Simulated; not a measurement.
# Collinear magnetic orders of MnBi2Te4

Does MnBi2Te4 prefer parallel or opposed moments?

Main program and level: unnamed code; PBEsol; plane-wave spin-polarised DFT, collinear, default PAW files, self-consistent single point.

## Step 1: The structure

The structure is trigonal, space group R-3m (No. 166). The conventional cell has a = 4.334 Å, b = 4.334 Å, c = 40.910 Å, α = 90.00°, β = 90.00°, γ = 120.00°. Nearest to Mn lie 6 Te at 2.97 Å. Nearest to Bi lie 6 Te at 3.03 to 3.30 Å. Nearest to Te lie 3 Bi at 3.03 Å. Nearest to Te lie 3 Mn at 2.97 Å and 3 Bi at 3.30 Å. Farther neighbours and most contacts between anions are not listed.

Coordinates:

```cif
data_structure
_symmetry_space_group_name_H-M 'P 1'
_symmetry_Int_Tables_number 1
_cell_length_a 13.8644
_cell_length_b 13.8644
_cell_length_c 13.8644
_cell_angle_alpha 17.983
_cell_angle_beta 17.983
_cell_angle_gamma 17.983
_cell_volume 221.80
loop_
_atom_site_label
_atom_site_type_symbol
_atom_site_fract_x
_atom_site_fract_y
_atom_site_fract_z
_atom_site_occupancy
Mn1 Mn 0.00000 0.00000 0.00000 1
Bi2 Bi 0.42490 0.42490 0.42490 1
Bi3 Bi 0.57510 0.57510 0.57510 1
Te4 Te 0.13330 0.13330 0.13330 1
Te5 Te 0.86670 0.86670 0.86670 1
Te6 Te 0.29440 0.29440 0.29440 1
Te7 Te 0.70560 0.70560 0.70560 1
```

## Step 2: Run 1 (ferro +)

The density is converged from the given moments; the state reached depends on that start.

All moments start parallel, the simplest order.

input.yaml

```yaml
crystal:
  lattice:
    - [2.16685, 1.2510314308, 13.6367666667]
    - [-2.16685, 1.2510314308, 13.6367666667]
    - [0.0, -2.5020628616, 13.6367666667]
  atoms:
    - { symbol: Mn, position: [0.0, 0.0, 0.0], spin: 4.5 }
    - { symbol: Bi, position: [0.4249, 0.4249, 0.4249] }
    - { symbol: Bi, position: [0.5751, 0.5751, 0.5751] }
    - { symbol: Te, position: [0.1333, 0.1333, 0.1333] }
    - { symbol: Te, position: [0.8667, 0.8667, 0.8667] }
    - { symbol: Te, position: [0.2944, 0.2944, 0.2944] }
    - { symbol: Te, position: [0.7056, 0.7056, 0.7056] }
magnetization:
  spin_polarized: true
kpoints:
  mp_grid: { grid: [8, 8, 8] }
hamiltonian:
  xc: pbesol
scf:
  occupations: { method: fermi_dirac, width: 0.1 }
checkpoint:
  write: ground.run
  compress: false
  write_wavefunctions: false
  write_every: 100000
output:
  write_density: true
  write_potential: true
  elf: true
  volumetric_format: npy
```

Run with:

```console
dft run input.yaml --threads 8 --pin off --max-ram 15360MiB --backend cpu --events-out ev --progress --plain --runs-dir out
```

Numbers of over 12 decimals in the logs are rounded to 6 here.

Output:

```text
basis.fft_grid_basis auto: the FFT boxes are laid along the combinations [[1, -1, 0], [0, 1, 0], [0, -1, 1]] of the cell's own vectors, 4.334, 13.864 and 4.334 Å long. The dense box has 30×96×30 points. Along the cell's own vectors, as sized, it would have 96×96×96, 10.24 times as many. Of the 12 symmetry operations that the crystal satisfies within crystal.symmetry.tolerance (time reversal apart; of a slab, those th [...]
Engine: dft, aarch64-unknown-linux-gnu
Pseudopotentials: kind: paw
Pseudopotential: Mn, paw, valence charge 15, recommended cutoff 420 eV (normal), Mn.paw
Pseudopotential: Bi, paw, valence charge 15, recommended cutoff 420 eV (normal), Bi.paw
Pseudopotential: Te, paw, valence charge 16, recommended cutoff 420 eV (normal), Te.paw
Functional definition: PBEsol
  exchange = pbesol_x
  correlation = pbesol_c
Crystal: 7 atoms, lattice volume = 221.799 Å³
Basis set: ecut = 420 eV, 4341 PW (Γ), FFT grids on a1−a2, a2, −a2+a3
Bands: 69, of which v1, the nominal top of the filled ones, is band 55 counted from 1 (54 counted from 0)
Symmetry: 12 space group operations
Space group: R-3m (ITA 166), of the structure as read, at distance tolerance 6.1e-5 Å
Magnetic group: BNS 166.97 (UNI 1327), of the structure as read, at distance tolerance 6.1e-5 Å
k-points: 65 of 512
Non-local potential: Mn, projectors of the file, l = 0: 3, l = 1: 2, l = 2: 3, l = 3: 1
Non-local potential: Bi, projectors of the file, l = 0: 2, l = 1: 2, l = 2: 2, l = 3: 2
Non-local potential: Te, projectors of the file, l = 0: 2, l = 1: 2, l = 2: 2, l = 3: 2
PAW form: soft (Blöchl's): semilocal exchange-correlation on the pseudo side does not see the compensation charge
PAW frozen core: Mn, regenerated for the run's functional, and the local potential with it (the file was generated under x = pbe(κ = 0.804, μ = 0.219515), c = pbe(β = 0.066725))
PAW frozen core: Bi, regenerated for the run's functional, and the local potential with it (the file was generated under x = pbe(κ = 0.804, μ = 0.219515), c = pbe(β = 0.066725))
PAW frozen core: Te, regenerated for the run's functional, and the local potential with it (the file was generated under x = pbe(κ = 0.804, μ = 0.219515), c = pbe(β = 0.066725))
PAW one-centre angular grid: Mn, 590 points (default); XC on 64 Gauss nodes
PAW one-centre angular grid: Bi, 590 points (default); XC on 64 Gauss nodes
PAW one-centre angular grid: Te, 590 points (default); XC on 64 Gauss nodes
Initial density: superposition of atomic densities (chi_scale 0.1, normalization cell, long waves 4 % of neutral atoms (reshape's long-wave potential 1.04 eV rms, cloud 2.87 Å wide))
Starting moments: Σ|m| = 4.5 μB on 1 of 7 sites
Initial wavefunctions: pseudopotential atomic-orbital guess
Functional: x = pbesol(κ = 0.804, μ = 0.123457), c = pbesol(β = 0.046)
SCF iter   1: F=—  HF=-55962.844160 eV  |F-HF|=—  |Δ(HF+E_count)|=         —  Δρ=6.29e-2 (↑2.68e-2 ↓6.29e-2)  dr2=9.80e1  dr2_m=7.77e-1  M=3.348 μB ∫|m|=3.595 μB  β_m=0.30  ethr=3.10e-3  ⟨swp⟩=9.4  Hψ=38809  notcnv=0  defer=25
Mixer restart at iter 1: flushing history
preconditioner: auto → Kerker (q_TF=auto, 2.424 Å⁻¹)  [metal: Δε(μ)=0.006 eV  Ē_g=8.140 eV  σ=0.100 eV  W_gap=0.02  n_scr=58 (ndim 8)  ℏωp=16.0 eV  f_vac=0.007  D(μ)=7.75/eV (n_scr^D=58)]
spin=Collinear: Kerker preconditioning applied to the charge; magnetization (m = ρ↑ − ρ↓) channel mixes plain (no charge-response kernel on spin).
SCF iter   2: F=—  HF=-55962.667567 eV  |F-HF|=—  |Δ(HF+E_count)|=   1.77e-1  Δρ=2.00e-2 (↑1.31e-2 ↓2.00e-2)  dr2=4.13e1  dr2_m=8.77e-2  M=4.010 μB ∫|m|=4.109 μB  β_m=0.37  ethr=3.10e-3  ⟨swp⟩=3.4  Hψ=20214  notcnv=0  defer=414
SCF iter   3: F=—  HF=-55961.149716 eV  |F-HF|=—  |Δ(HF+E_count)|=    1.52e0  Δρ=9.46e-3 (↑9.46e-3 ↓8.99e-3)  dr2=1.88e1  dr2_m=5.36e-3  M=4.423 μB ∫|m|=4.453 μB  β_m=0.43  ethr=3.10e-3  ⟨swp⟩=3.0  Hψ=12128  notcnv=0  defer=419
SCF iter   4: F=—  HF=-55959.409462 eV  |F-HF|=—  |Δ(HF+E_count)|=    1.74e0  Δρ=1.33e-2 (↑4.81e-3 ↓1.33e-2)  dr2=1.51e0  dr2_m=9.99e-2  M=4.959 μB ∫|m|=4.969 μB  β_m=0.71  ethr=3.10e-3  ⟨swp⟩=3.6  Hψ=13537  notcnv=0  defer=394
SCF iter   5: F=—  HF=-55959.702699 eV  |F-HF|=—  |Δ(HF+E_count)|=   2.93e-1  Δρ=5.24e-3 (↑5.12e-3 ↓5.24e-3)  dr2=1.70e-1  dr2_m=4.05e-2  M=4.992 μB ∫|m|=5.013 μB  β_m=0.78  ethr=1.38e-3  ⟨swp⟩=3.4  Hψ=13262  notcnv=0  defer=327
SCF iter   6: F=—  HF=-55959.647560 eV  |F-HF|=—  |Δ(HF+E_count)|=   5.51e-2  Δρ=3.06e-3 (↑3.06e-3 ↓2.98e-3)  dr2=1.29e-1  dr2_m=6.23e-4  M=4.987 μB ∫|m|=5.006 μB  β_m=0.89  ethr=1.56e-4  ⟨swp⟩=2.5  Hψ=12816  notcnv=0  defer=295
SCF iter   7: F=—  HF=-55959.667381 eV  |F-HF|=—  |Δ(HF+E_count)|=   1.98e-2  Δρ=1.98e-3 (↑4.96e-4 ↓1.98e-3)  dr2=3.23e-2  dr2_m=2.17e-3  M=4.988 μB ∫|m|=5.006 μB  β_m=0.95  ethr=1.18e-4  ⟨swp⟩=2.2  Hψ=11370  notcnv=0  defer=288
SCF iter   8: F=—  HF=-55959.668834 eV  |F-HF|=—  |Δ(HF+E_count)|=   1.45e-3  Δρ=7.80e-4 (↑5.00e-4 ↓7.80e-4)  dr2=9.09e-3  dr2_m=6.79e-4  M=4.988 μB ∫|m|=5.005 μB  β_m=0.97  ethr=2.97e-5  ⟨swp⟩=2.1  Hψ=10133  notcnv=0  defer=284
SCF iter   9: F=—  HF=-55959.668416 eV  |F-HF|=—  |Δ(HF+E_count)|=   4.18e-4  Δρ=2.29e-4 (↑9.76e-5 ↓2.29e-4)  dr2=6.99e-4  dr2_m=3.22e-5  M=4.988 μB ∫|m|=5.006 μB  β_m=0.97  ethr=8.34e-6  ⟨swp⟩=1.1  Hψ=9228  notcnv=0  defer=280
SCF iter  10: F=—  HF=-55959.668397 eV  |F-HF|=—  |Δ(HF+E_count)|=   1.84e-5  Δρ=4.06e-5 (↑4.06e-5 ↓3.69e-5)  dr2=2.67e-5  dr2_m=2.57e-7  M=4.988 μB ∫|m|=5.007 μB  β_m=0.98  ethr=6.42e-7  ⟨swp⟩=2.0  Hψ=10262  notcnv=0  defer=278
SCF iter  11: F=—  HF=-55959.668402 eV  |F-HF|=—  |Δ(HF+E_count)|=   4.24e-6  Δρ=1.24e-5 (↑1.24e-5 ↓1.17e-5)  dr2=4.19e-6  dr2_m=2.70e-8  M=4.988 μB ∫|m|=5.007 μB  β_m=0.99  ethr=2.45e-8  ⟨swp⟩=2.0  Hψ=16003  notcnv=0  defer=278
SCF iter  12: F=—  HF=-55959.668402 eV  |F-HF|=—  |Δ(HF+E_count)|=   6.16e-7  Δρ=1.83e-5 (↑1.83e-5 ↓1.24e-5)  dr2=2.60e-6  dr2_m=3.05e-8  M=4.989 μB ∫|m|=5.007 μB  β_m=0.95  ethr=3.84e-9  ⟨swp⟩=2.0  Hψ=16243  notcnv=0  defer=278
SCF iter  13: F=—  HF=-55959.668402 eV  |F-HF|=—  |Δ(HF+E_count)|=   2.94e-7  Δρ=7.22e-6 (↑7.22e-6 ↓6.36e-6)  dr2=5.04e-7  dr2_m=3.19e-9  M=4.988 μB ∫|m|=5.007 μB  β_m=0.89  ethr=2.38e-9  ⟨swp⟩=2.0  Hψ=16300  notcnv=0  defer=278
SCF iter  14: F=—  HF=-55959.668402 eV  |F-HF|=—  |Δ(HF+E_count)|=   6.48e-9  Δρ=1.52e-6 (↑1.42e-6 ↓1.52e-6)  dr2=3.33e-8  dr2_m=9.14e-11  M=4.988 μB ∫|m|=5.007 μB  β_m=0.95  ethr=4.62e-10  ⟨swp⟩=2.0  Hψ=15875  notcnv=0  defer=278
SCF iter  15: F=-55959.668402 eV  HF=-55959.668402 eV  |F-HF|=4.31e-9  |Δ(HF+E_count)|=   4.83e-9  Δρ=8.24e-7 (↑8.24e-7 ↓6.67e-7)  dr2=7.39e-9  dr2_m=3.53e-11  M=4.988 μB ∫|m|=5.007 μB  ethr=3.05e-11  ⟨swp⟩=11.1  Hψ=35363  notcnv=0
SCF 1 converged in 15 iterations: F = -55959.668402 eV  dr2 = 7.39e-9
  greatest PAW one-centre occupation: 1.003 electrons in one spin orbital (limit 2), on the Mn atom at site 0 (counted from 0), in its partial waves of l = 1
SCF converged after 15 iterations
Magnetization: 4.9885 μB (56.9942 up, 52.0058 down)
Absolute magnetization: 5.0070 μB (∫|ρ↑−ρ↓|, with the PAW one-centre terms)
Spin contamination: 0.0346 ħ² per cell (⟨S²⟩ above its minimum at these occupations)
Per-site moments (μB) at R_I (Å): [(4.344587, 1.223481), (0.038443, 1.249492), (0.038443, 1.249492), (0.044589, 1.249492), (0.044589, 1.249492), (0.029604, 1.223481), (0.029604, 1.223481)]
Free energy (F): -55959.668402 eV
Harris-Foulkes:  -55959.668402 eV  (|F-HF|=4.31e-9)
Internal energy: -55959.657454 eV  (E = F + TS)
E sigma→0 (E₀):  -55959.662928 eV
Entropy (-TS):   -0.010947 eV (-1.564 meV/atom)
Fermi energy:    9.533948 eV
--- Per-component energies (eV) ---
  E_band       = -1570.195242
  E_kinetic    = 1624.272245
  E_local      = -10929.847232  (includes V_loc(G=0)·N_el)
  E_nonlocal   = 149.026618
  E_hartree    = 5418.200380
  E_xc         = -903.716512
  E_vxc        = -845.536892  (∫ρ·V_xc dr)
  E_paw        = -40635.140294  (= ΣΔE_a)
  E_vpaw       = -2404.504679  (= ΣTr[D̂ρ^β])
  E_aug_tail   = -0.001647  (compensation charges beyond the density's cutoff)
  E_ewald      = -10684.299428
  E_core_change = 1.848416  (= ΣΔE_core)
  E_smearing   = -0.010947  (= −TS)
  E_closure    = 0.000000  (closes the sum)
  Σ components = -55959.668402   (vs F -55959.668402, Δ=0.00e0)
--- Band table (eV; the first three rows and the last of 130) ---
  k-point 0 ↑: bands = [... 51 lower, 7.7152, 8.5153, 8.5153, 8.9893, 8.9893, 9.2741, 9.7334, 10.6003, ... 10 higher]
  k-point 1 ↑: bands = [... 51 lower, 8.1027, 8.2033, 8.3112, 8.5693, 9.0289, 9.1135, 10.3107, 10.5378, ... 10 higher]
  k-point 2 ↑: bands = [... 51 lower, 7.2938, 7.6026, 8.0816, 8.2285, 8.8197, 8.9342, 10.3663, 11.0201, ... 10 higher]
  k-point 64 ↓: bands = [... 51 lower, 9.0454, 10.1356, 10.1654, 10.1654, 10.3961, 10.4500, 10.4500, 10.4764, ... 10 higher]
```

Run time: 24 s. Hardware: 8 threads of Arm Neoverse V2, shared host; peak memory 1.9 GiB.

Site moment by atom:

```
atom  site moment (μB)
 Mn1              4.34
 Bi2              0.04
 Bi3              0.04
 Te4              0.04
 Te5              0.04
 Te6              0.03
 Te7              0.03
```

The run ends ferromagnetic, with moments up to 4.34 μB.

Spin density in the ac plane of the conventional cell at fractional y = 0.000, with atoms of Mn and Bi and Te within 0.2 Å of it.

Values in e/Å³, 24 rows by 14 columns, each cell a mean:
```
1.4 0.7 0.2 0.1 0.0 0.0 0.0 0.0 0.0 0.0 0.0 0.1 0.4 1.1
0.0 0.0 0.0 0.0 0.0 0.0 0.0 0.0 0.0 0.0 0.0 0.0 0.0 0.0
0.0 0.0 0.0 0.0 0.0 0.0 0.0 0.0 0.0 0.0 0.0 0.0 0.0 0.0
0.0 0.0 0.0 0.0 0.0 0.0 0.0 0.0 0.0 0.0 0.0 0.0 0.0 0.0
0.0 0.0 0.0 0.0 0.0 0.0 0.0 0.0 0.0 0.0 0.0 0.0 0.0 0.0
0.0 0.0 0.0 0.0 0.0 0.0 0.0 0.0 0.0 0.0 0.0 0.0 0.0 0.0
0.0 0.0 0.0 0.0 0.0 0.0 0.0 0.0 0.0 0.0 0.0 0.0 0.0 0.0
0.0 0.0 0.0 0.0 0.0 0.0 0.0 0.0 0.0 0.0 0.0 0.0 0.0 0.0
0.0 0.0 0.0 0.0 0.0 0.0 0.0 0.0 0.0 0.0 0.0 0.0 0.0 0.0
0.0 0.0 0.0 0.0 0.0 0.0 0.0 0.0 0.0 0.0 0.0 0.0 0.0 0.0
0.0 0.0 0.0 0.0 0.0 0.0 0.0 0.0 0.0 0.0 0.0 0.0 0.0 0.0
0.0 0.0 0.0 0.0 0.0 0.0 0.0 0.0 0.0 0.0 0.0 0.0 0.0 0.0
0.0 0.0 0.0 0.0 0.0 0.0 0.0 0.0 0.0 0.0 0.0 0.0 0.0 0.0
0.0 0.0 0.0 0.0 0.0 0.0 0.0 0.0 0.0 0.0 0.0 0.0 0.0 0.0
0.0 0.0 0.0 0.0 0.0 0.0 0.0 0.0 0.0 0.0 0.0 0.0 0.0 0.0
0.0 0.0 0.0 0.0 0.0 0.0 0.0 0.0 0.0 0.0 0.0 0.0 0.0 0.0
0.0 0.0 0.0 0.0 0.0 0.0 0.0 0.0 0.0 0.0 0.0 0.0 0.0 0.0
0.0 0.0 0.0 0.0 0.0 0.0 0.0 0.0 0.0 0.0 0.0 0.0 0.0 0.0
0.0 0.0 0.0 0.0 0.0 0.0 0.0 0.0 0.0 0.0 0.0 0.0 0.0 0.0
0.0 0.0 0.0 0.0 0.0 0.0 0.0 0.0 0.0 0.0 0.0 0.0 0.0 0.0
0.0 0.0 0.0 0.0 0.0 0.0 0.0 0.0 0.0 0.0 0.0 0.0 0.0 0.0
0.0 0.0 0.0 0.0 0.0 0.0 0.0 0.0 0.0 0.0 0.0 0.0 0.0 0.0
0.0 0.0 0.0 0.0 0.0 0.0 0.0 0.0 0.0 0.0 0.0 0.0 0.0 0.0
2.2 1.1 0.3 0.1 0.0 0.0 0.0 0.0 0.0 0.0 0.0 0.1 0.5 1.6
```
Columns run along a (4.3 Å), rows up along c (40.9 Å), edges of the conventional cell, whose origin can differ from the input's. Atoms in or near the plane, at fractional coordinates: Mn at (0.00, 0.00), Bi at (0.00, 0.42), Bi at (0.00, 0.58), Te at (0.00, 0.13), Te at (0.00, 0.87), Te at (0.00, 0.29), Te at (0.00, 0.71).

Valence density in the ac plane of the conventional cell at fractional y = 0.000, with atoms of Mn and Bi and Te within 0.2 Å of it. It is the smooth field of the valence electrons, not physical close to the nuclei.

Ten steps, logarithmic in the rise over the least value, from '0' (0.03 × 1e0 e/Å³) to '9' (7.73 × 1e0 e/Å³), each cell a mean:
```
87422222222358
00001222211000
76422222222356
98632100012479
00001222211000
00011233221000
87532111112468
87532111112468
00011222221000
66421111112356
87642211123578
00001122211000
00011222211000
88642111123578
55321122212245
00011222221000
98532111123479
76422111112357
00011233221000
00001122211000
98632100013479
54322222222245
00001222211000
98521222212369
```
Columns run along a (4.3 Å), rows up along c (40.9 Å), edges of the conventional cell, whose origin can differ from the input's. Atoms in or near the plane, at fractional coordinates: Mn at (0.00, 0.00), Bi at (0.00, 0.42), Bi at (0.00, 0.58), Te at (0.00, 0.13), Te at (0.00, 0.87), Te at (0.00, 0.29), Te at (0.00, 0.71).

ELF in the ac plane of the conventional cell at fractional y = 0.000, with atoms of Mn and Bi and Te within 0.2 Å of it. It is the smooth field of the valence electrons, not physical close to the nuclei.

Ten even steps from '0' (0.05) to '9' (0.58), each cell a mean:
```
54346788875335
00124677653100
56776544457765
46887410258875
11135899974211
00124677653100
56786422357876
45787421368865
00136888875200
44445566655444
44566555566653
00135777764200
00136788875210
34565544555653
44445677765444
01135777764210
45798521368864
66776422356776
00125677764100
22235789864222
35898410269964
56665544456665
00125677764200
75335777764346
```
Columns run along a (4.3 Å), rows up along c (40.9 Å), edges of the conventional cell, whose origin can differ from the input's. Atoms in or near the plane, at fractional coordinates: Mn at (0.00, 0.00), Bi at (0.00, 0.42), Bi at (0.00, 0.58), Te at (0.00, 0.13), Te at (0.00, 0.87), Te at (0.00, 0.29), Te at (0.00, 0.71).

## Step 3: Order 2, typed as antiferro q=(0,0,1/2) +−

Wavevectors q are in fractions of the reciprocal vectors of the first cell as typed.

Now an order with opposed moments, at the same cutoff and smearing.

This order needs a doubled cell of 14 atoms.

input.yaml

```yaml
crystal:
  lattice:
    - [2.16685, 1.2510314308, 13.6367666667]
    - [-2.16685, 1.2510314308, 13.6367666667]
    - [0.0, -5.0041257232, 27.2735333334]
  atoms:
    - { symbol: Mn, position: [0.0, 0.0, 0.0], spin: 4.5 }
    - { symbol: Mn, position: [0.0, 0.0, 0.5], spin: -4.5 }
    - { symbol: Bi, position: [0.4249, 0.4249, 0.21245] }
    - { symbol: Bi, position: [0.4249, 0.4249, 0.71245] }
    - { symbol: Bi, position: [0.5751, 0.5751, 0.28755] }
    - { symbol: Bi, position: [0.5751, 0.5751, 0.78755] }
    - { symbol: Te, position: [0.1333, 0.1333, 0.06665] }
    - { symbol: Te, position: [0.1333, 0.1333, 0.56665] }
    - { symbol: Te, position: [0.8667, 0.8667, 0.43335] }
    - { symbol: Te, position: [0.8667, 0.8667, 0.93335] }
    - { symbol: Te, position: [0.2944, 0.2944, 0.1472] }
    - { symbol: Te, position: [0.2944, 0.2944, 0.6472] }
    - { symbol: Te, position: [0.7056, 0.7056, 0.3528] }
    - { symbol: Te, position: [0.7056, 0.7056, 0.8528] }
magnetization:
  spin_polarized: true
kpoints:
  mp_grid: { grid: [8, 8, 4] }
hamiltonian:
  xc: pbesol
scf:
  occupations: { method: fermi_dirac, width: 0.1 }
checkpoint:
  write: ground.run
  compress: false
  write_wavefunctions: false
  write_every: 100000
```

Output:

```text
[...]
Crystal: 14 atoms, lattice volume = 443.598 Å³
Basis set: ecut = 420 eV, 8683 PW (Γ), FFT grids on a1−a2, a2, −a1−a2+a3
Bands: 137, of which v1, the nominal top of the filled ones, is band 109 counted from 1 (108 counted from 0)
Symmetry: 4 space group operations
[...]
k-points: 78 of 256
[...]
Starting moments: Σ|m| = 9 μB on 2 of 14 sites
Starting magnetic order: antiferromagnet; a translation exchanges its spin sublattices: spin-degenerate at every k-point
[...]
SCF iter   1: F=—  HF=-111925.710435 eV  |F-HF|=—  |Δ(HF+E_count)|=         —  Δρ=4.86e-2 (↑4.86e-2 ↓4.86e-2)  dr2=1.97e2  dr2_m=1.63e0  M=0.000 μB ∫|m|=7.032 μB  β_m=0.30  ethr=3.10e-3  ⟨swp⟩=6.2  Hψ=40387  notcnv=0  defer=514
[...]
SCF iter   8: F=—  HF=-111919.354088 eV  |F-HF|=—  |Δ(HF+E_count)|=   4.66e-3  Δρ=6.88e-4 (↑6.88e-4 ↓6.88e-4)  dr2=2.22e-2  dr2_m=1.37e-3  M=0.000 μB ∫|m|=9.497 μB  β_m=0.97  ethr=3.42e-5  ⟨swp⟩=2.1  Hψ=13221  notcnv=0  defer=491
[...]
spin=Collinear: Resta preconditioning applied to the charge; magnetization (m = ρ↑ − ρ↓) channel mixes plain (no charge-response kernel on spin).
SCF iter   9: F=—  HF=-111919.353307 eV  |F-HF|=—  |Δ(HF+E_count)|=   7.81e-4  Δρ=2.53e-4 (↑2.53e-4 ↓2.53e-4)  dr2=1.67e-3  dr2_m=9.28e-5  M=0.000 μB ∫|m|=9.502 μB  β_m=0.82  ethr=1.02e-5  ⟨swp⟩=1.2  Hψ=11250  notcnv=0  defer=485
[...]
SCF iter  15: F=-111919.353128 eV  HF=-111919.353128 eV  |F-HF|=5.53e-9  |Δ(HF+E_count)|=   1.97e-8  Δρ=4.85e-7 (↑4.85e-7 ↓4.85e-7)  dr2=1.21e-8  dr2_m=3.70e-11  M=0.000 μB ∫|m|=9.505 μB  ethr=3.87e-11  ⟨swp⟩=1.0  Hψ=30075  notcnv=0
SCF 1 converged in 15 iterations: F = -111919.353128 eV  dr2 = 1.21e-8
[...]
SCF converged after 15 iterations
Magnetization: 0.0000 μB (109.0000 up, 109.0000 down)
Absolute magnetization: 9.5140 μB (∫|ρ↑−ρ↓|, with the PAW one-centre terms)
[...]
Per-site moments (μB) at R_I (Å): [(4.307200, 1.223481), (-4.307200, 1.223481), (-0.025360, 1.249492), (0.025360, 1.249492), (0.025360, 1.249492), (-0.025360, 1.249492), (-0.012468, 1.249492), (0.012468, 1.249492), (0.012468, 1.249492), (-0.012468, 1.249492), (0.0061245, 1.223481), (-0.0061245, 1.223481), (-0.0061245, 1.223481), (0.0061245, 1.223481)]
Free energy (F): -111919.353128 eV
[...]
Internal energy: -111919.337441 eV  (E = F + TS)
E sigma→0 (E₀):  -111919.345285 eV
Entropy (-TS):   -0.015687 eV (-1.121 meV/atom)
Fermi energy:    9.518120 eV
[...]
```

Run time: 82 s. Hardware: 8 threads; peak memory 6.1 GiB; 11 min of CPU time.

Site moment by atom:

```
atom  site moment (μB)
 Mn1              4.31
 Mn2             -4.31
 Bi3             -0.03
 Bi4              0.03
 Bi5              0.03
 Bi6             -0.03
 Te7             -0.01
 Te8              0.01
 Te9              0.01
Te10             -0.01
Te11              0.01
Te12             -0.01
Te13             -0.01
Te14              0.01
```

The run ends antiferromagnetic, with moments up to 4.31 μB, 1.17 meV an atom below the first run in free energy.

## Step 4: Ranking

Lowest of the starts tried; no proof of the ground state. Ranking, by row:

```
             typed order        final state  order kept  energy over the lowest (meV an atom)  energy (meV a magnetic atom)  largest moment (μB)  net moment (μB a cell)  atoms
antiferro q=(0,0,1/2) +-  antiferromagnetic         yes                                     0                             0                4.307                       0     14
                 ferro +      ferromagnetic         yes                                 1.166                         8.162                4.345                   4.988      7
```

## Step 5: Summary of results

* lowest state found: antiferromagnetic (typed antiferro q=(0,0,1/2) +−)
* largest site moment in that state: 4.31 μB
* net moment a cell in that state: 0 μB
* next state: ferromagnetic, 8.16 meV a magnetic atom higher

**Reading.** Of the runs that finished, the antiferromagnetic state from the start «antiferro q=(0,0,1/2) +−» lies lowest, with moments up to 4.31 μB, 8.2 meV a magnetic atom below the next, a ferromagnetic state. The moments on Mn change by no more than 1 % between the orders, so they keep their size. These are free energies at a smearing of 0.1 eV; extrapolated to zero width the step to the next state is 9.71 meV a magnetic atom.

Caveats: Only 2 distinct collinear end states were compared; further patterns, canted and longer-period orders are not in the ranking. The cell is a database entry; whether it is the phase that this substance takes at low temperature was not checked, so the results belong to this structure alone.

[Logs and program files are shortened in this print: banners, set-up blocks, solver, clock and traceback lines can be left out without a mark of their own.]

[Logs are printed without paths, hosts, clocks, repeated set-up lines and the standing remarks that a program may print on its own settings, such as how far it seeks lower states.]

[Hosts, paths, dates, database ids (printed as entryN), source tags and the programs' standing remarks are cut or masked in the printed files.]

[Where a cell is said to come from a database of computed structures, the database is the Materials Project.]
